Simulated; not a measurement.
**CdS (Greenockite): accuracy against cost in an optics calculation**

Aim: the cheapest settings that give the static response of CdS (Greenockite) within 1 % of the best run.

Program: an electronic-structure code. Level of theory: DFT, PBE, plane-wave PAW, default files, scalar-relativistic, independent-particle optical response without local fields. Results are calculated unless marked as measured.

The database entry behind the starting cell differs from later determinations by our own check (about 0.35 % long), so it need not match the best structure at ambient conditions.

## (1) The structure

It takes space group P6_3mc (No. 186, hexagonal). The conventional cell has a = 4.150 Å, b = 4.150 Å, c = 6.737 Å, α = 90.00°, β = 90.00°, γ = 120.00°. Cd has 4 S at 2.53 to 2.54 Å nearest. S has 4 Cd at 2.53 to 2.54 Å nearest. Farther neighbours and most contacts between anions are not listed.

As a file:

```cif
data_structure
_symmetry_space_group_name_H-M 'P6_3mc'
_symmetry_Int_Tables_number 186
_cell_length_a 4.1500
_cell_length_b 4.1500
_cell_length_c 6.7370
_cell_angle_alpha 90.000
_cell_angle_beta 90.000
_cell_angle_gamma 120.000
_cell_volume 100.48
loop_
_atom_site_label
_atom_site_type_symbol
_atom_site_symmetry_multiplicity
_atom_site_Wyckoff_symbol
_atom_site_fract_x
_atom_site_fract_y
_atom_site_fract_z
_atom_site_occupancy
Cd1 Cd 2 b 0.66667 0.33333 0.50000 1
S1 S 2 b 0.66667 0.33333 0.87500 1
```

## (2) Ground state and bands

The self-consistent density comes first; it also tells whether there is a gap, which decides the occupations and the need for a Drude term.

The input, input.yaml:

```yaml
crystal:
  lattice:
    - [4.15, 0.0, 0.0]
    - [-2.075, 3.5940054257, 0.0]
    - [0.0, 0.0, 6.737]
  atoms:
    - { symbol: Cd, position: [0.6666666667, 0.3333333333, 0.5] }
    - { symbol: Cd, position: [0.3333333333, 0.6666666667, 0.0] }
    - { symbol: S, position: [0.6666666667, 0.3333333333, 0.875] }
    - { symbol: S, position: [0.3333333333, 0.6666666667, 0.375] }
kpoints:
  mp_grid: { grid: [6, 6, 4] }
  band_path:
    path:
      - [[0.0, 0.0, 0.0], [0.5, 0.0, 0.0], [0.33333333, 0.33333333, 0.0], [0.0, 0.0, 0.0], [0.0, 0.0, 0.5], [0.5, 0.0, 0.5], [0.33333333, 0.33333333, 0.5], [0.0, 0.0, 0.5]]
      - [[0.5, 0.0, 0.5], [0.5, 0.0, 0.0]]
      - [[0.33333333, 0.33333333, 0.0], [0.33333333, 0.33333333, 0.5]]
    npoints: 5
scf:
  occupations: { method: fermi_dirac, width: 0.05 }
  n_extra_bands: 8
hamiltonian:
  xc: pbe
  pseudopotentials: { kind: paw }
output:
  forces: true
  stress: true
  populations: true
  write_bands: true
```

Launch:

```console
dft run input.yaml --threads 4 --pin off --max-ram 8192MiB --backend cpu --events-out ev --progress --plain --runs-dir out
```

The log of the run:

```text
[...]
Crystal: 4 atoms, lattice volume = 100.483 Å³
Basis set: ecut = 420 eV, 1973 PW (Γ), exchange–correlation on 60×60×96 points (8 copies of the dense FFT grid, shifted against one another)
Bands: 34, of which v1, the nominal top of the filled ones, is band 26 counted from 1 (25 counted from 0)
[...]
Space group: P63mc (ITA 186), of the structure as read, at distance tolerance 4.6e-5 Å
k-points: 21 of 144 (time reversal used)
[...]
preconditioner: auto → Resta (q_TF=auto, 2.445 Å⁻¹)  ε∞=4.3  [insulator: Δε(μ)=1.190 eV  Ē_g=12.325 eV  σ=0.050 eV  W_gap=1.00  n_scr=22 (ndim 8)  ℏωp=22.2 eV  f_vac=0.131  D(μ)=0.00/eV (n_scr^D=0)  ε∞_Penn≈4.3]
[...]
SCF 1 converged in 6 iterations: F = -18315.636321 eV  dr2 = 8.53e-9
[...]
SCF converged after 6 iterations
Free energy (F): -18315.636321 eV
[...]
Fermi energy:    7.358064 eV
[...]
```

The job ended after 3.6 s (4 threads of Arm Neoverse V1, shared host; peak memory 0.42 GiB; 14 s of CPU time).

There is a gap, 1.20 eV on the path, so no carriers' term is needed. The cell is left with a pressure of 2.1 GPa and forces up to 0.07 eV/Å, as it stands unrelaxed at this level.

## (3) Spectrum

The spectrum is a sum over vertical transitions between filled and empty bands at the fixed density, so many empty bands are needed.

input.yaml, the sections that differ from step 2:

```yaml
kpoints:
  mp_grid: { grid: [6, 6, 4] }
scf:
  occupations: { method: fixed }
output:
  optics:
    e_range: [0, 15]
    de: 0.05
    sigma: 0.15
    nscf_kmesh: { grid: [9, 9, 5] }
    bands: { spectra_wanted_up_to: 15 }
# crystal, hamiltonian: as in step 2
```

The log of the run:

```text
[...]
Crystal: 4 atoms, lattice volume = 100.483 Å³
Basis set: ecut = 420 eV, 1973 PW (Γ)
Bands: 32, of which v1, the nominal top of the filled ones, is band 26 counted from 1 (25 counted from 0)
[...]
k-points: 21 of 144 (time reversal used)
[...]
SCF 1 converged in 9 iterations: F = -18315.636369 eV  dr2 = 1.70e-12
[...]
SCF converged after 9 iterations
Free energy (F): -18315.636369 eV
[...]
Fermi energy:    6.732522 eV
[...]
(head of the table of spectra)
# eps_inf(xx yy zz) = 6.377849 6.377849 6.441538
# eps_inf_bands = all
# eps_inf_summed_bands(xx yy zz) = 6.240968 6.240968 6.304584
# eps_inf_completed(xx yy zz) = 6.377849 6.377849 6.441538
# k_sum = mesh_cells
# eps2_relative_error = 0.0003
# eps_inf_relative_error = 0.0037
# f_sum_n_eff(xx yy zz) = 22.014826 22.014826 21.998469 of n_electrons = 52.000000
# f_sum_n_eff_momentum_only(xx yy zz) = 20.263583 20.263583 20.260592
# n_bands = 61
# n_bands_set_by = photon_energy
# valid_up_to_ev = 24.661407
# evaluated_top_ev = 128.250000
# all_electron_strengths = true
# band_completion = completed
# lanczos_steps = 8
# wanted_up_to_ev = 15.000000
# change_inside_cells = 0.0007 (estimated)
```

The job ended after 58 s (4 threads; peak memory 1.2 GiB; 3.7 min of CPU time).

The Im ε has structure finer than the step of the table below, so its rows give means over 0.5 eV, whole bins alone (the curve runs from 0 to 15 eV). Peaks (eV: height): E ∥ x or y 5.65: 7.12, 6.70: 9.63, 7.70: 8.07; E ∥ z 4.50: 9.00, 6.70: 9.85, 7.80: 8.28.

Im ε against photon energy; means over each step:

```csv
photon energy (eV),E ∥ x or y,E ∥ z
0.5,0,0
1.0,0.0936,0.0609
1.5,1.05,1.04
2.0,1.45,1.56
2.5,1.63,1.78
3.0,1.93,2.04
3.5,3.18,2.52
4.0,4.86,4.18
4.5,6.30,8.47
5.0,6.15,7.77
5.5,6.53,5.64
6.0,5.75,4.55
6.5,8.51,8.76
7.0,7.10,7.15
7.5,7.42,6.73
8.0,6.31,6.81
8.5,3.40,3.47
9.0,2.85,2.58
9.5,2.24,2.30
10.0,1.87,2.16
10.5,1.65,1.71
11.0,1.76,1.54
11.5,1.43,1.44
12.0,1.02,0.998
12.5,0.956,0.882
13.0,1.03,1.06
13.5,0.820,0.885
14.0,1.06,1.08
14.5,0.925,0.960
```

## (4) K-mesh of the sum at mesh points

A plain sum over mesh points converges slowly, because sharp features of the joint density of states are sampled at few places.

input.yaml: that of step 3 with these lines changed.

```diff
@@ -22,3 +22,4 @@
     sigma: 0.15
-    nscf_kmesh: { grid: [9, 9, 5] }
+    nscf_kmesh: { grid: [4, 4, 2] }
+    kdotp_interpolation: "off"
     bands: { spectra_wanted_up_to: 15 }
```

The other runs of the series differ from it in this setting alone.

```csv
k-mesh of the sum at mesh points,"electronic dielectric constant ε∞, mean over x, y and z (by symmetry where fewer were run)",against the last (%),curve against the last (%),time,memory (GiB)
4×4×2,10.03,+56.61,68.4,5 s,0.43
5×5×3,7.815,+22.03,39.0,6.2 s,0.43
7×7×4,6.799,+6.16,23.8,11 s,0.48
9×9×5,6.538,+2.09,17.9,14 s,0.57
12×12×7,6.429,+0.39,10.4,27 s,0.84
16×16×9,6.404,+0.00,0.0,51 s,1.3
```

The curve's departure is the area between Im ε of a run and of the last, over the area under the last, as far as both reach. Times are for 4 threads of Arm Neoverse V1, shared host.

The Im ε, E ∥ x or y has structure finer than the step of the table below, so its rows give means over 0.5 eV, whole bins alone (the curve runs from 0 to 15 eV). Peaks (eV: height): 4×4×2 1.20: 27.7, 3.30: 16.4, 4.70: 21.8, 5.35: 13.6, 6.30: 9.24, 6.75: 12.5, 7.25: 7.79; 9×9×5 1.95: 3.26, 3.40: 4.60, 4.10: 8.52, 5.10: 8.04, 5.60: 7.80, 6.45: 9.12, 7.80: 8.53; 16×16×9 5.65: 7.15, 6.70: 9.22, 7.75: 7.98.

The runs together, line E ∥ x or y. Table of Im ε, E ∥ x or y by photon energy; means over each step:

```csv
photon energy (eV),4×4×2,9×9×5,16×16×9
0.5,2.6e-4,2.1e-5,0
1.0,10.2,0.806,0.148
1.5,4.53,0.427,1.03
2.0,0,1.70,1.50
2.5,0,1.78,1.62
3.0,3.79,1.75,1.90
3.5,8.15,3.09,3.11
4.0,0.232,5.68,4.87
4.5,10.1,5.35,6.35
5.0,7.29,7.20,6.14
5.5,8.99,5.73,6.46
6.0,4.46,5.71,5.66
6.5,7.76,8.89,8.67
7.0,6.43,6.95,7.07
7.5,6.29,7.08,7.41
8.0,4.61,6.55,6.34
8.5,4.51,3.52,3.41
9.0,3.44,2.76,2.85
9.5,2.85,2.13,2.24
10.0,1.96,2.09,1.85
10.5,2.42,1.45,1.67
11.0,1.00,1.86,1.76
11.5,1.35,1.43,1.42
12.0,1.23,0.988,1.04
12.5,1.12,1.01,0.944
13.0,0.633,1.00,1.02
13.5,0.541,0.812,0.822
14.0,1.22,1.04,1.06
14.5,0.853,0.952,0.919
```

From 12×12×7 on, the result stays within 1 % of the last run, at 53 % of its time. The curve still moves by 10 % between the last two runs.

## (5) K-mesh with k·p interpolation

Interpolation inside the mesh's cells should converge on much coarser meshes.

input.yaml: that of step 4 with these lines changed.

```diff
@@ -22,4 +22,3 @@
     sigma: 0.15
-    nscf_kmesh: { grid: [4, 4, 2] }
-    kdotp_interpolation: "off"
+    nscf_kmesh: { grid: [6, 6, 2] }
     bands: { spectra_wanted_up_to: 15 }
```

The other runs of the series differ from it in this setting alone.

```csv
k-mesh with k·p interpolation,"electronic dielectric constant ε∞, mean over x, y and z (by symmetry where fewer were run)",against the last (%),main peak (eV),curve against the last (%),time,memory (GiB)
6×6×2,6.4,+0.03,6.68,0.1,29 s,0.85
6×6×3,6.4,+0.02,6.68,0.0,37 s,0.86
9×9×4,6.399,+0.01,6.68,0.0,58 s,1.2
9×9×5,6.399,+0.00,6.68,0.0,58 s,1.2
15×15×7,6.399,+0.00,6.68,0.0,1.8 min,1.8
```

Times are for 4 threads of Arm Neoverse V1, shared host.

The Im ε, E ∥ x or y has structure finer than the step of the table below, so its rows give means over 0.5 eV, whole bins alone (the curve runs from 0 to 15 eV). Peaks (eV: height): 6×6×2 5.65: 7.12, 6.70: 9.64, 7.70: 8.07; 9×9×4 5.65: 7.12, 6.70: 9.63, 7.70: 8.07; 15×15×7 5.65: 7.12, 6.70: 9.63, 7.70: 8.07.

The runs together, line E ∥ x or y. Im ε, E ∥ x or y against photon energy; means over each step:

```csv
photon energy (eV),6×6×2,9×9×4,15×15×7
0.5,0,0,0
1.0,0.0951,0.0934,0.0931
1.5,1.05,1.05,1.05
2.0,1.45,1.45,1.45
2.5,1.63,1.63,1.63
3.0,1.93,1.93,1.93
3.5,3.18,3.18,3.18
4.0,4.86,4.86,4.86
4.5,6.31,6.31,6.31
5.0,6.14,6.15,6.15
5.5,6.54,6.53,6.53
6.0,5.76,5.75,5.75
6.5,8.51,8.52,8.51
7.0,7.10,7.10,7.10
7.5,7.42,7.42,7.42
8.0,6.32,6.31,6.31
8.5,3.41,3.40,3.40
9.0,2.85,2.85,2.85
9.5,2.24,2.24,2.24
10.0,1.87,1.87,1.87
10.5,1.65,1.65,1.65
11.0,1.76,1.76,1.76
11.5,1.43,1.43,1.43
12.0,1.02,1.02,1.02
12.5,0.957,0.956,0.956
13.0,1.03,1.03,1.03
13.5,0.822,0.820,0.820
14.0,1.06,1.06,1.06
14.5,0.926,0.925,0.925
```

Even the cheapest run, 6×6×2, lies within 1 % of the last. The whole curve is within 5 % from 6×6×2 on.

## (6) Number of bands

Each empty band adds transitions at higher energy and a little to the static response.

input.yaml: that of step 5 with these lines changed.

```diff
@@ -22,3 +22,3 @@
     sigma: 0.15
-    nscf_kmesh: { grid: [6, 6, 2] }
-    bands: { spectra_wanted_up_to: 15 }
+    nscf_kmesh: { grid: [9, 9, 5] }
+    bands: { spectra_wanted_up_to: 6 }
```

The other runs of the series differ from it in this setting alone.

```csv
number of bands,ε∞ from the summed bands alone,against the last (%),main peak (eV),time,memory (GiB)
39 bands,6.133,-3.95,6.68,32 s,0.94
48 bands,6.214,-2.69,6.68,44 s,1.1
61 bands,6.262,-1.93,6.68,58 s,1.2
90 bands,6.344,-0.65,6.68,89 s,1.3
136 bands,6.385,+0.00,6.68,3.2 min,1.6
```

Times are for 4 threads of Arm Neoverse V1, shared host.

The runs together, line E ∥ x or y. Table of Im ε, E ∥ x or y, 39 bands = 61 bands = 136 bands by photon energy; read off at these points:

```csv
photon energy (eV),"Im ε, E ∥ x or y, 39 bands = 61 bands = 136 bands"
0.750,0
1.000,0.0148
1.250,0.499
1.500,1.12
1.750,1.34
2.000,1.46
2.250,1.54
2.500,1.63
2.750,1.74
3.000,1.90
3.250,2.21
3.500,3.19
3.750,4.07
4.000,4.60
4.250,6.43
4.350,6.72
4.500,6.24
4.750,6.20
5.000,6.20
5.250,5.90
5.500,6.53
5.650,7.12
5.750,6.74
6.000,5.04
6.250,6.88
6.500,8.61
6.700,9.63
6.750,9.37
7.000,6.40
7.250,6.77
7.500,7.29
7.700,8.07
7.750,8.07
8.000,6.22
```

From 90 bands on, the result stays within 1 % of the last run, at 47 % of its time. With the program's estimate for the higher bands added, the runs give 6.399 to 6.399, so the estimate removes most of this error.

## (7) Basis size

The basis has to describe filled and empty states alike.

input.yaml: that of step 6 with these lines changed.

```diff
@@ -17,2 +17,4 @@
   pseudopotentials: { kind: paw }
+basis:
+  ecutwfc: 230.0
 output:
@@ -23,2 +25,2 @@
     nscf_kmesh: { grid: [9, 9, 5] }
-    bands: { spectra_wanted_up_to: 6 }
+    bands: { spectra_wanted_up_to: 15 }
```

The other runs of the series differ from it in this setting alone.

```csv
basis size,"electronic dielectric constant ε∞, mean over x, y and z (by symmetry where fewer were run)",against the last (%),main peak (eV),curve against the last (%),time,memory (GiB)
230 eV,6.274,-1.94,6.72,5.0,43 s,1.1
290 eV,6.372,-0.41,6.69,0.9,46 s,1.1
360 eV,6.399,+0.02,6.68,0.0,52 s,1.1
420 eV,6.399,+0.02,6.68,0.0,58 s,1.2
520 eV,6.398,+0.00,6.68,0.0,65 s,1.3
670 eV,6.398,+0.00,6.68,0.0,80 s,1.5
```

Times are for 4 threads of Arm Neoverse V1, shared host.

From 290 eV on, the result stays within 1 % of the last run, at 58 % of its time. The whole curve is within 5 % from 290 eV on.

## (8) K-mesh of the static perturbation run

This series holds local fields and the functional's kernel, unlike the sums above. Perturbation theory needs no empty bands, but the field response converges with the mesh more slowly than the energy.

input.yaml, the sections that differ from step 7:

```yaml
kpoints:
  mp_grid: { grid: [4, 4, 2] }
dielectric:
  field_mesh: kpoints
# crystal, scf, hamiltonian: as in step 7
# basis: removed
# output: removed
```

The other runs of the series differ from it in this setting alone.

```csv
k-mesh of the static perturbation run,"electronic dielectric constant ε∞, mean over x, y and z (by symmetry where fewer were run)",against the last (%),time,memory (GiB)
4×4×2,5.649,-5.44,8 s,0.49
5×5×3,5.817,-2.63,14 s,0.58
6×6×4,5.907,-1.12,26 s,0.78
8×8×5,5.974,+0.00,52 s,1.2
```

Times are for 4 threads of Arm Neoverse V1, shared host.

The last two runs still differ by 1.1 %, so the k-mesh of the static perturbation run isn't converged to 1 % within this series.

## (9) Outcome

```json
{
 "k-mesh of the sum at mesh points": "12×12×7 (6.429, 27 s)",
 "k-mesh with k·p interpolation": "6×6×2 (6.400, 29 s)",
 "number of bands": "90 bands (6.344, 89 s)",
 "basis size": "290 eV (6.372, 46 s)",
 "k-mesh of the static perturbation run": "not converged (5.974, 52 s)"
}
```

What this shows: Settings that hold the static response within 1 %: k-mesh of the sum at mesh points: 12×12×7; number of bands (summed bands alone): 90 bands; basis size: 290 eV; k-mesh with k·p interpolation: 6×6×2. Not converged here: k-mesh of the static perturbation run. The static response is most sensitive to the k-mesh of the sum at mesh points, where the cheapest run is off by 56.6 %. For the whole curve within 5 %: k-mesh with k·p interpolation: 6×6×2; basis size: 290 eV. Converging each setting alone doesn't prove that they hold together. Convergence concerns the numerics only. In the base spectrum excitons and phonon-assisted transitions are missing, and so are local fields; PBE gaps are as a rule too small, which pulls the onset down and ε∞ up. In the base run ε includes the program's bounded estimate of what the bands above those summed add.

[Logs are printed without paths, hosts, clocks, repeated set-up lines and the standing remarks that a program may print on its own settings, such as how far it seeks lower states.]

[Hosts, paths, dates, database ids (printed as entryN), source tags and the programs' standing remarks are cut or masked in the printed files.]
